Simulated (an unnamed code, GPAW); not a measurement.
# KGeF3 (model structure): convergence and level of theory in optics

Settings are changed, step by step, from a base run on KGeF3 (model structure). The structure is a model built here, which may or may not match a known phase. It was built so: All Pb replaced by Ge and Rb replaced by K in the Pm-3m structure of RbPbF3. The cell is first relaxed with the unnamed code.

Main program and level: GPAW 26.7.0; DFT, LDA, plane-wave PAW (GPAW data sets), scalar-relativistic, RPA, optical limit.

### 1. The structure

Symmetry: Pm-3m, No. 221, cubic system. Conventional cell: a = 4.511 Å, b = 4.511 Å, c = 4.511 Å, α = 90.00°, β = 90.00°, γ = 90.00°. Nearest to Ge lie 6 F at 2.26 Å. Nearest to K lie 12 F at 3.19 Å. F has 2 Ge at 2.26 Å and 4 K at 3.19 Å nearest. All Pb replaced by Ge and Rb replaced by K in the Pm-3m structure of RbPbF3. Farther neighbours and most contacts between anions are not listed.

Structure file:

```cif
data_structure
_symmetry_space_group_name_H-M 'P 1'
_symmetry_Int_Tables_number 1
_cell_length_a 4.5113
_cell_length_b 4.5113
_cell_length_c 4.5113
_cell_angle_alpha 90.000
_cell_angle_beta 90.000
_cell_angle_gamma 90.000
_cell_volume 91.82
loop_
_atom_site_label
_atom_site_type_symbol
_atom_site_fract_x
_atom_site_fract_y
_atom_site_fract_z
_atom_site_occupancy
Ge1 Ge 0.50000 0.50000 0.50000 1
K2 K 0.00000 0.00000 0.00000 1
F3 F 0.50000 0.50000 0.00000 1
F4 F 0.50000 0.00000 0.50000 1
F5 F 0.00000 0.50000 0.50000 1
```

### 2. Relaxation

Spectra hang on bond lengths, so the cell is first brought to its minimum.

This step: DFT, LDA, plane-wave PAW, default files, scalar-relativistic, relaxation (unnamed code).

File input.yaml:

```yaml
crystal:
  lattice:
    - [4.51134652, 0.0, 0.0]
    - [0.0, 4.51134652, 0.0]
    - [0.0, 0.0, 4.51134652]
  atoms:
    - { symbol: Ge, position: [0.5, 0.5, 0.5] }
    - { symbol: K, position: [0.0, 0.0, 0.0] }
    - { symbol: F, position: [0.5, 0.5, 0.0] }
    - { symbol: F, position: [0.5, 0.0, 0.5] }
    - { symbol: F, position: [0.0, 0.5, 0.5] }
kpoints:
  mp_grid: { grid: [5, 5, 5] }
scf:
  occupations: { method: fermi_dirac, width: 0.05 }
hamiltonian:
  xc: lda
output:
  forces: true
  stress: true
relax:
  f_tol: 0.02
  max_steps: 50
  cell: {}
```

Launch:

```sh
$ dft run input.yaml --threads 1 --pin off --max-ram 4096MiB --backend cpu --events-out ev --progress --plain --runs-dir out
```

Numbers of over 12 decimals in the logs are rounded to 6 here.

Output:

```text
Engine: dft, aarch64-unknown-linux-gnu
Pseudopotentials: kind: paw
Pseudopotential: Ge, paw, valence charge 14, recommended cutoff 420 eV (normal), Ge.paw
Pseudopotential: K, paw, valence charge 9, recommended cutoff 420 eV (normal), K.paw
Pseudopotential: F, paw, valence charge 7, recommended cutoff 420 eV (normal), F.paw
Functional definition: SPW92
  exchange = slater_x
  correlation = pw_c
[...]
F+E_penalty+E_count = -8096.43006303 eV   max|allowed force component| = 1.701e-29 eV/Å   (the final SCF, on the basis selected at the relaxed cell)
  cell:  # Å, volume = 79.6672 Å³
    - [4.302886, 0, 0]
    - [0, 4.302886, 0]
    - [0, 0, 4.302886]
  atoms:
    - { symbol: Ge, position: [0.5, 0.5, 0.5] }
    - { symbol: K, position: [0, 0, 0] }
    - { symbol: F, position: [0.5, 0.5, 0] }
    - { symbol: F, position: [0.5, 0, 0.5] }
    - { symbol: F, position: [0, 0.5, 0.5] }
[key lines of the parts left out:]
SCF converged after 6 iterations
Free energy (F): -8096.430063 eV
Fermi energy:    7.192922 eV
P = ⅓ Tr σ = -0.0102 GPa (-0.102 kbar)
```

Run time: 7 s. Hardware: 1 thread of Arm Neoverse V2, shared host; peak memory 0.33 GiB.

The steps of the relaxation:

```csv
step,energy less that of the first step (eV),largest force component (eV/Å),pressure (GPa),volume (Å³)
1,0.0000,0.0000,-6.72,91.82
2,-0.2991,0.0000,-1.17,81.86
3,-0.3118,0.0000,0.25,80.04
4,-0.3108,0.0000,-0.01,80.35
5*,-0.2888,0.0000,-0.56,80.35
6,-0.2928,0.0000,0.03,79.67
7*,-0.2905,0.0000,-0.01,79.67
```

Relaxation steps marked * repeat the geometry before them on a plane-wave basis chosen anew for their cell, so energy and pressure can jump there.

Forces are held to the 48 operations that the run works with; a distortion that breaks them can't arise in this run.

```csv
"conventional cell, symmetrised",before,after,change
a (Å),4.511,4.303,-4.6 %
b (Å),4.511,4.303,-4.6 %
c (Å),4.511,4.303,-4.6 %
volume (Å³/atom),18.36,15.93,-13.2 %
```

The relaxed structure:

```
Ge K F
1.0
     4.30289    0.00000    0.00000
     0.00000    4.30289    0.00000
     0.00000    0.00000    4.30289
Ge K F
1 1 3
Direct
  0.50000 0.50000 0.50000
  0.00000 0.00000 0.00000
  0.50000 0.50000 0.00000
  0.50000 0.00000 0.50000
  0.00000 0.50000 0.50000
```

The relaxation ends with a pressure of -0.01 GPa.

### 3. Ground state

The self-consistent density comes first; it also tells whether there is a gap, which decides the occupations and the need for a Drude term.

This step: DFT, LDA, plane-wave PAW (GPAW data sets), scalar-relativistic, ground state (GPAW 26.7.0).

File gs.py:

```python
from ase import Atoms
from ase.dft.bandgap import bandgap
from gpaw import GPAW, PW, FermiDirac

atoms = Atoms(['Ge', 'K', 'F', 'F', 'F'],
              cell=[[4.30288606, 0.00000000, 0.00000000],
                    [0.00000000, 4.30288606, 0.00000000],
                    [0.00000000, 0.00000000, 4.30288606]],
              scaled_positions=[[0.50000000, 0.50000000, 0.50000000],
                                [0.00000000, 0.00000000, 0.00000000],
                                [0.50000000, 0.50000000, 0.00000000],
                                [0.50000000, 0.00000000, 0.50000000],
                                [0.00000000, 0.50000000, 0.50000000]],
              pbc=[True, True, True])
atoms.calc = GPAW(mode=PW(400), xc='LDA', kpts={'size': (5, 5, 5), 'gamma': True},
                  occupations=FermiDirac(0.05), maxiter=150, txt='gs.txt')
print('energy (eV)', atoms.get_potential_energy())
print('Fermi level (eV)', atoms.calc.get_fermi_level())
print('valence electrons', atoms.calc.get_number_of_electrons())
print('gap (eV)', bandgap(atoms.calc, output=None)[0])
print('direct gap (eV)', bandgap(atoms.calc, direct=True, output=None)[0])
atoms.calc.write('gs.gpw')
```

Launch:

```sh
$ OMP_NUM_THREADS=1 python gs.py
```

Output:

```text
__  _  _
 | _ |_)|_||  |
 |__||  | ||/\| - 26.7.0

Versions:
  Python: 3.12.14
  ASE:    3.29.0
  Numpy:  2.5.5
  Scipy:  1.18.1
  Libxc:  7.0.0

Input parameters:
  mode=PW(ecut=400.0),
  kpts=MonkhorstPack(size=(5, 5, 5), gamma=True),
  maxiter=150,
  occupations=Occupations(name='fermi-dirac', width=0.05, fixmagmom=False),
  xc=XC(name='LDA')

Diagonalizing LCAO Hamiltonian
Converting LCAO to pw mode
[...]
|          9 |        -3.539 |     2.000 |
|         10 |        -1.825 |     2.000 |
[...]
|         19 |        10.396 |     0.000 |
|         20 |        10.396 |     0.000 |

Gap: 2.661 eV
Transition (v -> c):
  (s=0, k=9, n=16, [0.40, 0.40, 0.40]) -> (s=0, k=9, n=17, [0.40, 0.40, 0.40])
No difference between direct/indirect transitions

--- standard output ---
energy (eV) -21.782360
Fermi level (eV) 5.047684
valence electrons 34.0
gap (eV) 2.661409
direct gap (eV) 2.661409
[key lines of the parts left out:]
Converged in 9 steps
Free energy:     -21.782360
dipole moment: (-28.572709, -28.572709, -28.572709)  # |e|*Ang
```

Numbers from this step:

| Quantity | Value |
| --- | --- |
| energy | -21.78 eV |
| Fermi energy | 5.048 eV |
| gap on the k-mesh | 2.661 eV |
| direct gap on the mesh | 2.661 eV |
| electrons | 34 |

There is a gap, 2.66 eV on this mesh (points off the mesh can give less), so no carriers' term is needed.

### 4. Bands for the response

At the fixed density, many empty bands are solved on the mesh of the response, since the spectrum sums over them.

This step: DFT, LDA, plane-wave PAW (GPAW data sets), scalar-relativistic, bands at fixed density (GPAW 26.7.0).

File nscf.py:

```python
from ase.dft.bandgap import bandgap
from gpaw import GPAW, FermiDirac

calc = GPAW('gs.gpw').fixed_density(kpts={'size': (6, 6, 6), 'gamma': True}, nbands=51, convergence={'bands': 45},
                                    occupations=FermiDirac(0.001), txt='nscf.txt')
print('gap (eV)', bandgap(calc, output=None)[0])
print('direct gap (eV)', bandgap(calc, direct=True, output=None)[0])
print('top band over the Fermi level (eV)', min(calc.get_eigenvalues(kpt=k)[44] for k in range(len(calc.get_ibz_k_points()))) - calc.get_fermi_level())
calc.write('full.gpw', mode='all')
```

Launch:

```sh
$ OMP_NUM_THREADS=1 python nscf.py
```

Output:

```text
Diagonalizing LCAO Hamiltonian
Converting LCAO to pw mode
convergence criteria:
- Maximum integral of absolute [eigenst]ate change: 4e-08 eV^2 / valence electron
maximum number of iterations: 150

SCF iterations
|iter     |      energy | eigst |  dens |
|iter:   1||             | +3.22 |       |
|iter:   2||             | +1.99 |       |
|iter:   3||             | +0.92 |       |
[...]
|iter:   9||             | -5.87 |       |
|iter:  10||             | -7.07 |       |
|iter:  11||             | -7.55c|       |
SCF steps: 11
  __  _  _
 | _ |_)|_||  |
 |__||  | ||/\| - 26.7.0

Versions:
  Python: 3.12.14
  ASE:    3.29.0
  Numpy:  2.5.5
  Scipy:  1.18.1
  Libxc:  7.0.0

Input parameters:
  mode=PW(ecut=400.0),
  convergence={'bands': 45},
  gpts=array([20, 20, 20]),
  kpts=MonkhorstPack(size=(6, 6, 6), gamma=True),
  maxiter=150,
  nbands=51,
  occupations=Occupations(name='fermi-dirac', width=0.001, fixmagmom=False),
  parallel={},
  xc=XC(name='LDA')

--- standard output ---
gap (eV) 1.419922
direct gap (eV) 1.419922
top band over the Fermi level (eV) 20.281429
```

This step gave:

```
gap on the k-mesh      : 1.420 eV
direct gap on the mesh : 1.420 eV
```

### 5. Dielectric function, RPA

Local fields let the induced charge screen the field inside the cell, which as a rule lowers ε, most along directions where the density is uneven.

This step: DFT, LDA, plane-wave PAW (GPAW data sets), scalar-relativistic, RPA, optical limit (GPAW 26.7.0).

File df.py:

```python
from gpaw.response.df import DielectricFunction

df = DielectricFunction('full.gpw', frequencies={'type': 'nonlinear', 'domega0': 0.03, 'omega2': 8},
                        ecut=30,
                        eta=0.15,
                        nbands=45,
                        txt='df.txt')
for direction in ['x']:
    df.get_dielectric_function(xc='RPA', direction=direction, filename=f'df_{direction}.csv')
```

Launch:

```sh
$ OMP_NUM_THREADS=1 python df.py
```

Output:

```text
Using integrator: PointIntegrator
NonLinearFrequencyDescriptor(from 0.000 to 54.352 eV, 476 points)
Nonperiodic BCs:  [False False False]
Using integrator: PointIntegrator
NonLinearFrequencyDescriptor(from 0.000 to 54.352 eV, 476 points)
Nonperiodic BCs:  [False False False]

Calculating chi0 body with:
    Ground state adapter containing:
    Number of spins: 1
    Number of kpoints: 216
    Number of irreducible kpoints: 20
    Number of completely occupied states: 17
    Number of partially occupied states: 17

    Linear response parametrization:
    q_c: [0.0, 0.0, 0.0]
[...]
Calculating chi0 optical extensions with:
    Ground state adapter containing:
    Number of spins: 1
    Number of kpoints: 216
    Number of irreducible kpoints: 20
    Number of completely occupied states: 17
    Number of partially occupied states: 17

    Linear response parametrization:
    Number of frequency points: 476
    Planewave cutoff: 30.0
    Number of bands: 45
    Number of planewaves: 27
    Broadening (eta): 0.15
Integrating chi0 head and wings.

Symmetries of q_c:
    Direct symmetries (Uq -> q): 48
    Indirect symmetries (TUq -> q): 0
In total 48 allowed symmetries.

20 groups of equivalent kpoints. 90.740741% reduction.

Integral kind: spectral function wings
```

This step gave:

- electronic dielectric constant ε∞, mean over x, y and z (by symmetry where fewer were run): 4.259

The Im ε, E ∥ x has structure finer than the step of the table below, so its rows give means over 0.5 eV, whole bins alone (the curve runs from 0 to 15.0 eV). Peaks (eV: height): 1.42: 1.80, 2.24: 3.18, 3.14: 3.01, 3.81: 4.23, 4.61: 2.99, 8.33: 3.06, 9.75: 2.16.

Sum at mesh points, not converged in k; values under the direct gap are tails of Lorentzian lines. Im ε, E ∥ x against photon energy; means over each step:

photon energy (eV), Im ε, E ∥ x and a bar:
```
      0.5       0.07 
      1.0       0.32 ##
      1.5       1.20 ###########
      2.0       1.55 ##############
      2.5       1.59 ##############
      3.0       2.63 ########################
      3.5       2.63 ########################
      4.0       3.27 ##############################
      4.5       2.52 #######################
      5.0       2.49 #######################
      5.5       1.53 ##############
      6.0       1.37 ############
      6.5       0.64 #####
      7.0       0.73 ######
      7.5       1.25 ###########
      8.0       2.12 ###################
      8.5       2.57 #######################
      9.0       1.62 ###############
      9.5       1.70 ###############
     10.0       1.43 #############
     10.5       0.81 #######
     11.0       0.95 ########
     11.5       1.08 ##########
     12.0       1.44 #############
     12.5       1.44 #############
     13.0       1.38 ############
     13.5       1.27 ###########
     14.0       1.06 #########
     14.5       0.99 #########
```

### 6. Local-field cutoff, 100 eV

The size of the dielectric matrix is changed.

df.py: that of step 5 with these lines changed.

```diff
@@ -3,3 +3,3 @@
 df = DielectricFunction('full.gpw', frequencies={'type': 'nonlinear', 'domega0': 0.03, 'omega2': 8},
-                        ecut=30,
+                        ecut=100,
                         eta=0.15,
```

Launch:

```sh
$ OMP_NUM_THREADS=1 python df.py
```

Output:

```text
Using integrator: PointIntegrator
NonLinearFrequencyDescriptor(from 0.000 to 54.352 eV, 476 points)
Nonperiodic BCs:  [False False False]
Using integrator: PointIntegrator
NonLinearFrequencyDescriptor(from 0.000 to 54.352 eV, 476 points)
Nonperiodic BCs:  [False False False]

Calculating chi0 body with:
    Ground state adapter containing:
    Number of spins: 1
    Number of kpoints: 216
    Number of irreducible kpoints: 20
    Number of completely occupied states: 17
    Number of partially occupied states: 17

    Linear response parametrization:
    q_c: [0.0, 0.0, 0.0]
[...]
Calculating chi0 optical extensions with:
    Ground state adapter containing:
    Number of spins: 1
    Number of kpoints: 216
    Number of irreducible kpoints: 20
    Number of completely occupied states: 17
    Number of partially occupied states: 17

    Linear response parametrization:
    Number of frequency points: 476
    Planewave cutoff: 100.0
    Number of bands: 45
    Number of planewaves: 179
    Broadening (eta): 0.15
Integrating chi0 head and wings.

Symmetries of q_c:
    Direct symmetries (Uq -> q): 48
    Indirect symmetries (TUq -> q): 0
In total 48 allowed symmetries.

20 groups of equivalent kpoints. 90.740741% reduction.

Integral kind: spectral function wings
```

Numbers from this step:

```
electronic dielectric constant ε∞, mean over x, y and z (by symmetry where fewer were run) : 4.116
```

The Im ε has structure finer than the step of the table below, so its rows give means over 0.5 eV, whole bins alone (the curve runs from 0 to 15.0 eV). Peaks (eV: height): base run 1.42: 1.80, 2.24: 3.18, 3.14: 3.01, 3.81: 4.23, 4.61: 2.99, 8.33: 3.06, 9.75: 2.16; local-field cutoff, 100 eV 1.42: 1.74, 2.24: 3.03, 3.18: 2.83, 3.81: 3.99, 4.61: 2.82, 8.33: 2.95, 9.75: 2.25.

The runs together. Im ε against photon energy; means over each step:

| photon energy (eV) | base run | local-field cutoff, 100 eV |
| --- | --- | --- |
| 0.5 | 0.0665 | 0.0636 |
| 1.0 | 0.322 | 0.309 |
| 1.5 | 1.20 | 1.15 |
| 2.0 | 1.55 | 1.46 |
| 2.5 | 1.59 | 1.51 |
| 3.0 | 2.63 | 2.46 |
| 3.5 | 2.63 | 2.44 |
| 4.0 | 3.27 | 3.10 |
| 4.5 | 2.52 | 2.38 |
| 5.0 | 2.49 | 2.39 |
| 5.5 | 1.53 | 1.52 |
| 6.0 | 1.37 | 1.35 |
| 6.5 | 0.645 | 0.628 |
| 7.0 | 0.728 | 0.650 |
| 7.5 | 1.25 | 1.12 |
| 8.0 | 2.12 | 1.96 |
| 8.5 | 2.57 | 2.56 |
| 9.0 | 1.62 | 1.63 |
| 9.5 | 1.70 | 1.71 |
| 10.0 | 1.43 | 1.53 |
| 10.5 | 0.808 | 0.838 |
| 11.0 | 0.951 | 0.947 |
| 11.5 | 1.08 | 1.07 |
| 12.0 | 1.44 | 1.40 |
| 12.5 | 1.44 | 1.36 |
| 13.0 | 1.38 | 1.29 |
| 13.5 | 1.27 | 1.19 |
| 14.0 | 1.06 | 0.977 |
| 14.5 | 0.989 | 0.865 |

ε∞ goes from 4.26 to 4.12.

### 7. Tetrahedron sum

Tetrahedron integration interpolates energies linearly between mesh points.

df.py: that of step 6 with these lines changed.

```diff
@@ -3,5 +3,6 @@
 df = DielectricFunction('full.gpw', frequencies={'type': 'nonlinear', 'domega0': 0.03, 'omega2': 8},
-                        ecut=100,
+                        ecut=30,
                         eta=0.15,
                         nbands=45,
+                        integrationmode='tetrahedron integration',
                         txt='df.txt')
```

Launch:

```sh
$ OMP_NUM_THREADS=1 python df.py
```

Output:

```text
Using integrator: TetrahedronIntegrator
NonLinearFrequencyDescriptor(from 0.000 to 54.352 eV, 476 points)
Nonperiodic BCs:  [False False False]
Using integrator: TetrahedronIntegrator
NonLinearFrequencyDescriptor(from 0.000 to 54.352 eV, 476 points)
Nonperiodic BCs:  [False False False]

Calculating chi0 body with:
    Ground state adapter containing:
    Number of spins: 1
    Number of kpoints: 216
    Number of irreducible kpoints: 20
    Number of completely occupied states: 17
    Number of partially occupied states: 17

    Linear response parametrization:
[...]
20 groups of equivalent kpoints. 90.740741% reduction.

Calculating chi0 optical extensions with:
    Ground state adapter containing:
    Number of spins: 1
    Number of kpoints: 216
    Number of irreducible kpoints: 20
    Number of completely occupied states: 17
    Number of partially occupied states: 17

    Linear response parametrization:
    Number of frequency points: 476
    Planewave cutoff: 30.0
    Number of bands: 45
    Number of planewaves: 27
    Broadening (eta): 0.15
Integrating chi0 head and wings.

Symmetries of q_c:
    Direct symmetries (Uq -> q): 48
    Indirect symmetries (TUq -> q): 0
In total 48 allowed symmetries.

20 groups of equivalent kpoints. 90.740741% reduction.
```

Numbers from this step:

| Property | Result |
| --- | --- |
| electronic dielectric constant ε∞, mean over x, y and z (by symmetry where fewer were run) | 4.066 |

The tetrahedron sum gives smoother curves; where it departs from the point sum, at least one of the two isn't converged on this mesh.

The Im ε has structure finer than the step of the table below, so its rows give means over 0.5 eV, whole bins alone (the curve runs from 0 to 15.0 eV). Peaks (eV: height): base run 1.42: 1.80, 2.24: 3.18, 3.14: 3.01, 3.81: 4.23, 4.61: 2.99, 8.33: 3.06, 9.75: 2.16; tetrahedron sum 4.24: 3.54, 8.52: 2.78, 12.26: 1.57.

The runs together. Im ε against photon energy; means over each step:

| photon energy (eV) | base run | tetrahedron sum |
| --- | --- | --- |
| 0.5 | 0.0665 | 0.0307 |
| 1.0 | 0.322 | 0.0795 |
| 1.5 | 1.20 | 0.261 |
| 2.0 | 1.55 | 0.942 |
| 2.5 | 1.59 | 1.83 |
| 3.0 | 2.63 | 2.44 |
| 3.5 | 2.63 | 2.94 |
| 4.0 | 3.27 | 3.45 |
| 4.5 | 2.52 | 3.46 |
| 5.0 | 2.49 | 3.04 |
| 5.5 | 1.53 | 2.09 |
| 6.0 | 1.37 | 1.30 |
| 6.5 | 0.645 | 0.841 |
| 7.0 | 0.728 | 0.809 |
| 7.5 | 1.25 | 1.23 |
| 8.0 | 2.12 | 2.03 |
| 8.5 | 2.57 | 2.67 |
| 9.0 | 1.62 | 1.96 |
| 9.5 | 1.70 | 1.59 |
| 10.0 | 1.43 | 1.45 |
| 10.5 | 0.808 | 1.06 |
| 11.0 | 0.951 | 0.918 |
| 11.5 | 1.08 | 1.03 |
| 12.0 | 1.44 | 1.43 |
| 12.5 | 1.44 | 1.53 |
| 13.0 | 1.38 | 1.40 |
| 13.5 | 1.27 | 1.26 |
| 14.0 | 1.06 | 0.994 |
| 14.5 | 0.989 | 1.01 |

ε∞ goes from 4.26 to 4.07.

[end of part 1 of 2]

[Machine, clock and banner lines and Python warnings are left out of the logs.]

[Logs are printed without paths, hosts, clocks, repeated set-up lines and the standing remarks that a program may print on its own settings, such as how far it seeks lower states.]

[Hosts, paths, dates, database ids (printed as entryN), source tags and the programs' standing remarks are cut or masked in the printed files.]
